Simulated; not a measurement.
# Monolayer T-TaS2: surface electronic structure, part 2 of 2

How far below the vacuum do the levels of monolayer T-TaS2 lie, and where along the normal do they sit? The plain 1×1 cell leaves out the charge-density wave that the real sheet forms.

DFT, PBEsol, plane-wave PAW, default files, scalar-relativistic (the session's first sound run).

So far, work function, upper face (eV): step 2 (relaxing the atoms) 5.07.

### Step 3. Layer-resolved bands, DOS and potential (continued)

Regions along c: top from 10.2 to 14.5 Å, middle from 8.3 to 9.8 Å.

States with weight above 0.08 nearest the zero at K of the zone, within the window kept, -6.9 to 4.0 eV (levels that the program groups as degenerate share a row):

| E (eV) | weight, total | weight, top | weight, middle | spin |
| --- | --- | --- | --- | --- |
| -5.35 | 2.00 | 0.52 | 0.53 | down |
| -5.35 | 2.00 | 0.52 | 0.53 | up |
| -3.63 | 2.00 | 0.54 | 0.71 | down |
| -3.63 | 2.00 | 0.54 | 0.71 | up |
| -3.47 | 1.00 | 0.39 | 0.07 | down |
| -3.47 | 1.00 | 0.39 | 0.07 | up |
| 1.30 | 1.00 | 0.06 | 0.71 | down |
| 1.30 | 1.00 | 0.06 | 0.71 | up |
| 1.65 | 2.00 | 0.31 | 1.17 | down |
| 1.65 | 2.00 | 0.31 | 1.17 | up |

States with weight above 0.08 nearest the zero at Γ of the zone, within the window kept, -6.9 to 4.0 eV (levels that the program groups as degenerate share a row):

| E (eV) | weight, total | weight, top | weight, middle | spin |
| --- | --- | --- | --- | --- |
| -3.96 | 2.00 | 0.33 | 0.95 | down |
| -3.96 | 2.00 | 0.33 | 0.95 | up |
| -2.63 | 1.00 | 0.30 | 0.20 | down |
| -2.63 | 1.00 | 0.30 | 0.20 | up |
| -0.76 | 2.00 | 0.74 | 0.15 | down |
| -0.76 | 2.00 | 0.74 | 0.15 | up |
| 0.05 | 2.00 | 0.14 | 1.36 | down |
| 0.05 | 2.00 | 0.14 | 1.36 | up |
| 0.42 | 1.00 | 0.22 | 0.33 | down |
| 0.42 | 1.00 | 0.22 | 0.33 | up |

States with weight above 0.08 nearest the zero at M of the zone, within the window kept, -6.9 to 4.0 eV (levels that the program groups as degenerate share a row):

| E (eV) | weight, total | weight, top | weight, middle | spin |
| --- | --- | --- | --- | --- |
| -2.83 | 1.00 | 0.30 | 0.26 | down |
| -2.83 | 1.00 | 0.30 | 0.26 | up |
| -2.00 | 1.00 | 0.35 | 0.12 | down |
| -2.00 | 1.00 | 0.35 | 0.12 | up |
| -1.12 | 1.00 | 0.20 | 0.42 | down |
| -1.12 | 1.00 | 0.20 | 0.42 | up |
| 2.44 | 1.00 | 0.01 | 0.91 | down |
| 2.44 | 1.00 | 0.01 | 0.91 | up |
| 2.99 | 1.00 | 0.04 | 0.80 | down |
| 2.99 | 1.00 | 0.04 | 0.80 | up |

The largest force component on a free atom is 0.044 eV/Å, a little over the usual target of 0.03 eV/Å. The starting moments died away, so the state found is non-magnetic. At the Fermi level the DOS is 1.58 states/eV a cell, and on the broadened curves Ta 5d holds 70 % of the total there.

### Step 4. With spin–orbit coupling

This step: DFT, PBEsol, plane-wave PAW, default files, with spin-orbit coupling.

Spin–orbit coupling splits and shifts levels of heavy atoms, so the bands are solved again with spinors.

Input file input.yaml:

```yaml
crystal:
  lattice:
    - [3.3598245401, 0.0, 0.0]
    - [-1.67991227, 2.9096934039, 0.0]
    - [0.0, 0.0, 18.0472455731]
  atoms:
    - { symbol: S, position: [0.6666666667, 0.3333333333, 0.5839388331] }
    - { symbol: Ta, position: [0.0, 0.0, 0.4999839036], spin: 0.6, spin_axis: [0, 0, -1] }
    - { symbol: S, position: [0.3333333333, 0.6666666667, 0.4160323853] }
magnetization:
  noncollinear: true
  spin_orbit: true
kpoints:
  mp_grid: { grid: [12, 12, 1] }
  band_path:
    path:
      - [0.3333333333333, 0.3333333333333, 0.0]
      - [0.0, 0.0, 0.0]
      - [0.5, 0.0, 0.0]
      - [0.3333333333333, 0.3333333333333, 0.0]
    npoints: 20
scf:
  occupations: { method: fermi_dirac, width: 0.05 }
  n_extra_bands: 16
hamiltonian:
  xc: pbesol
  pseudopotentials: { kind: paw_fr }
output:
  forces: true
  write_potential: true
  volumetric_format: []
  fatbands: true
```

Launch:

```
dft run input.yaml --threads 2 --pin off --max-ram 4096MiB --backend cpu --events-out ev --progress --plain --runs-dir out
```

Elapsed: 38 s, on 2 threads of AMD EPYC 9R45, shared host; peak memory 0.88 GiB; 75 s of CPU time.

This step gave:

| Property | Result |
| --- | --- |
| free energy | -11601.6245 eV |
| energy at zero smearing | -11601.6178 eV |
| smearing term TS | 0.01344 eV |
| Fermi energy | -0.001463 eV |
| symmetry operations | 6 |
| work function, upper face | 5.072 eV |
| work function, lower face | 5.072 eV |

Electronic bands along the path, in eV, zero at the Fermi level; # counts the bands kept:

| point | #9 | #10 | #11 | #12 | #13 | #14 | #15 | #16 |
| --- | --- | --- | --- | --- | --- | --- | --- | --- |
| K | -3.42 | -3.42 | 1.27 | 1.27 | 1.53 | 1.53 | 1.82 | 1.82 |
| halfway | -2.04 | -2.04 | 0.28 | 0.28 | 0.79 | 0.79 | 2.37 | 2.37 |
| Γ | -0.69 | -0.69 | -0.02 | -0.02 | 0.07 | 0.07 | 0.53 | 0.53 |
| halfway | -1.99 | -1.99 | -0.54 | -0.54 | 1.53 | 1.53 | 1.76 | 1.76 |
| M | -1.98 | -1.98 | -1.11 | -1.11 | 2.40 | 2.40 | 3.06 | 3.06 |
| halfway | -2.91 | -2.91 | 0.07 | 0.07 | 2.14 | 2.14 | 2.54 | 2.54 |
| K | -3.42 | -3.42 | 1.27 | 1.27 | 1.53 | 1.53 | 1.82 | 1.82 |

The two runs compared:

| quantity | this run | base run | difference |
| --- | --- | --- | --- |
| work function, upper face (eV) | 5.0722 | 5.0695 | 0.00270 |
| work function, lower face (eV) | 5.0722 | 5.0695 | 0.00270 |

No moment survives the cycle: this start ends non-magnetic.

### Step 5. Density and potential on the grid

This step: DFT, PBEsol, plane-wave PAW, default files, scalar-relativistic.

The density, the localisation function and the potential are written on the grid, to look at the bonding.

Input file input.yaml:

```yaml
crystal:
  lattice:
    - [3.3598245401, 0.0, 0.0]
    - [-1.67991227, 2.9096934039, 0.0]
    - [0.0, 0.0, 18.0472455731]
  atoms:
    - { symbol: S, position: [0.6666666667, 0.3333333333, 0.5839388331] }
    - { symbol: Ta, position: [0.0, 0.0, 0.4999839036], spin: -0.6 }
    - { symbol: S, position: [0.3333333333, 0.6666666667, 0.4160323853] }
magnetization:
  spin_polarized: true
kpoints:
  mp_grid: { grid: [12, 12, 1] }
scf:
  occupations: { method: fermi_dirac, width: 0.05 }
  n_extra_bands: 8
hamiltonian:
  xc: pbesol
  pseudopotentials: { kind: paw }
output:
  forces: true
  write_density: true
  write_potential: true
  elf: true
  volumetric_format: npy
```

It took 4.1 s on 2 threads; peak memory 0.56 GiB; 6 s of CPU time.

This step gave:

```
free energy               : -11579.5149 eV
energy at zero smearing   : -11579.5083 eV
smearing term TS          : 0.01317 eV
Fermi energy              : 0.001952 eV
symmetry operations       : 12
work function, upper face : 5.069 eV
work function, lower face : 5.069 eV
```

Electrostatic potential energy in the ca plane at fractional y = 0.000, with atoms of Ta within 0.2 Å of it. With pseudopotentials it is smooth inside the atoms' cores, unlike the true potential.

Ten even steps from '0' (-32 eV) to '9' (5 eV), each cell a mean:
```
99999999999999999986100038999999999999999999
99999999999999999987410268999999999999999999
99999999999999999888766778899999999999999999
99999999999999999877888887789999999999999999
99999999999999999877877887789999999999999999
99999999999999999988643578899999999999999999
99999999999999999987200058999999999999999999
99999999999999999985000037999999999999999999
```
Columns run along c (18.0 Å; values clipped at the 3rd and 97th percentile), rows up along a (3.4 Å). Atoms in or near the plane, at fractional coordinates: Ta at (0.50, 0.00).

Valence density in the ca plane at fractional y = 0.000, with atoms of Ta within 0.2 Å of it. It is the smooth field of the valence electrons, not physical close to the nuclei.

Ten steps, logarithmic in the rise over the least value, from '0' (0.0 e/Å³) to '9' (4.2 e/Å³), each cell a mean:
```
00000000000000001234899963210000000000000000
00000000000000002344688754321000000000000000
00000000000000012445444445432000000000000000
00000000000000013455443455542100000000000000
00000000000000013455444455532100000000000000
00000000000000012344566544431000000000000000
00000000000000001234799854321000000000000000
00000000000000001235899963210000000000000000
```
Columns run along c (18.0 Å), rows up along a (3.4 Å). Atoms in or near the plane, at fractional coordinates: Ta at (0.50, 0.00).

ELF of down spins in the ca plane at fractional y = 0.000, with atoms of Ta within 0.2 Å of it. It is the smooth field of the valence electrons, not physical close to the nuclei.

Ten even steps from '0' (0.00) to '9' (0.77), each cell a mean:
```
00000000000000000122675832210000000000000000
00000000000000012454367535531000000000000000
00000000000000147898422369975200000000000000
00000000000000369999743589997410000000000000
00000000000000258999632489997410000000000000
00000000000000025776334347763100000000000000
00000000000000001232588733320000000000000000
00000000000000000112752841100000000000000000
```
Columns run along c (18.0 Å), rows up along a (3.4 Å). Atoms in or near the plane, at fractional coordinates: Ta at (0.50, 0.00).

### Step 6. Constant-energy maps

Analysers record intensity over the zone at fixed energy, so the same weights are taken on a square grid of wave vectors.

input.yaml, the sections that differ from step 5:

```yaml
output:
  forces: true
  write_potential: true
  volumetric_format: []
  eigenstates:
    kpoints:
      - [0.2839929, -0.2620768, 0.0]
      - [0.3734938, -0.3068272, 0.0]
      - [0.4629947, -0.3515777, 0.0]
      - [-0.4475044, -0.3963281, 0.0]
      - [-0.3580035, -0.4410785, 0.0]
      - [-0.2685026, -0.485829, 0.0]
      # [... 73 more points ...]
      - [-0.0895009, 0.0447504, 0.0]
      - [0.0, 0.0, 0.0]
    e_range: [-3.0, 1.5]
    unfold:
      supercell_matrix: [[1, 0, 0], [0, 1, 0], [0, 0, 1]]
      layers:
        axis: 3
        edges: [0.193935, 0.436671, 0.457766, 0.542234, 0.563329, 0.806065]
# crystal, magnetization, kpoints, scf, hamiltonian: as in step 5
```

Run time: 8.1 s. Hardware: 2 threads; peak memory 0.65 GiB; 15 s of CPU time.

A(k, E = +0.00 eV), top over kx and ky. Zero: Fermi level; centre [0, 0, 0]; axes [1, 0, 0], [0, 1, 0].

Values in eV⁻¹, 12 rows by 16 columns, each cell a mean:
```
0.59 0.09 0.36 1.36 0.02 0.04 0.07 0.02 0.02 0.07 0.04 0.02 1.36 0.36 0.09 0.59
1.32 0.16 0.03 0.01 0.00 0.06 0.10 0.02 0.02 0.10 0.06 0.00 0.01 0.03 0.16 1.32
0.12 0.04 0.20 0.58 0.05 0.04 0.06 0.02 0.02 0.06 0.04 0.05 0.58 0.20 0.04 0.12
0.27 0.02 0.01 0.04 0.11 0.07 0.21 0.23 0.23 0.21 0.07 0.11 0.04 0.01 0.02 0.27
0.22 1.17 0.05 0.08 0.02 0.11 0.27 0.33 0.33 0.27 0.11 0.02 0.08 0.05 1.17 0.22
0.01 0.01 0.20 0.75 0.10 0.11 0.19 0.37 0.37 0.19 0.11 0.10 0.75 0.20 0.01 0.01
0.01 0.01 0.20 0.75 0.10 0.11 0.19 0.37 0.37 0.19 0.11 0.10 0.75 0.20 0.01 0.01
0.22 1.17 0.05 0.08 0.02 0.11 0.27 0.33 0.33 0.27 0.11 0.02 0.08 0.05 1.17 0.22
0.27 0.02 0.01 0.04 0.11 0.07 0.21 0.23 0.23 0.21 0.07 0.11 0.04 0.01 0.02 0.27
0.12 0.04 0.20 0.58 0.05 0.04 0.06 0.02 0.02 0.06 0.04 0.05 0.58 0.20 0.04 0.12
1.32 0.16 0.03 0.01 0.00 0.06 0.10 0.02 0.02 0.10 0.06 0.00 0.01 0.03 0.16 1.32
0.59 0.09 0.36 1.36 0.02 0.04 0.07 0.02 0.02 0.07 0.04 0.02 1.36 0.36 0.09 0.59
```
Columns: kx (Å⁻¹) from -1.34 to 1.34; rows upwards: ky (Å⁻¹) from -1.34 to 1.34.

A(k, E = -0.50 eV), top over kx and ky. Zero: Fermi level; centre [0, 0, 0]; axes [1, 0, 0], [0, 1, 0].

Ten even steps from '0' (0.00 eV⁻¹) to '9' (2.44 eV⁻¹):
```
13000005050000031
00000006060000000
00000005050000000
29000006060000092
10020000000002001
03000000500000030
00100000000000100
00000000000000000
00000000100000000
00000000000000000
00100000000000100
03000000500000030
10020000000002001
29000006060000092
00000005050000000
00000006060000000
13000005050000031
```
Columns: kx (Å⁻¹) from -1.34 to 1.34; rows upwards: ky (Å⁻¹) from -1.34 to 1.34.

Levels are drawn here with a half width of 0.05 eV, so heights of A(k,E) don't compare between steps with other widths.

In the map at +0.00 eV the intensity peaks 1.58 Å⁻¹ from the map's centre (the map runs past the first zone), and 10 % of the points pass 30 % of that peak; the grid step of 0.17 Å⁻¹ is coarse against sharp contours.

### Step 7. Results

```json
{
 "work function": "5.07 eV"
}
```

**Reading.** The Fermi level of monolayer T-TaS2 lies 5.07 eV below the vacuum. At 1486.7 eV the valence spectrum has its highest listed peaks within 13 eV at 0.5 eV (Ta 5d), 2.6 eV (mixed, S 3p leading), 3.9 eV (Ta 5d) and 5.2 eV (Ta 5d), and the deeper S 3s line at 13.1 eV is higher still. The shell named is the one with most of the intensity, cross sections included, not always the one with most states there. In the main run, from 1486.7 eV towards hard X-rays the S 3s share grows by 11 points, as its cross section falls more slowly with photon energy than those of the shells it gains on. With spin-orbit coupling on, the work function stays within 0.02 eV. The structure comes from a computed Materials Project entry, not from a measurement. This material forms a charge-density wave below an ordering temperature, which the 1×1 cell can't hold. The in-plane lattice is the parent's, not this functional's own. Small or evenly spaced maxima in the DOS and spectra can be ripples of the k-mesh.

[Logs are printed without paths, hosts, clocks, repeated set-up lines and the standing remarks that a program may print on its own settings, such as how far it seeks lower states.]

[Hosts, paths, dates, database ids (printed as entryN), source tags and the programs' standing remarks are cut or masked in the printed files.]

[Maps of the electrostatic potential energy from the program leave out the sawtooth potential of an applied field or a dipole correction, so their vacuum need not be flat; work functions include it.]
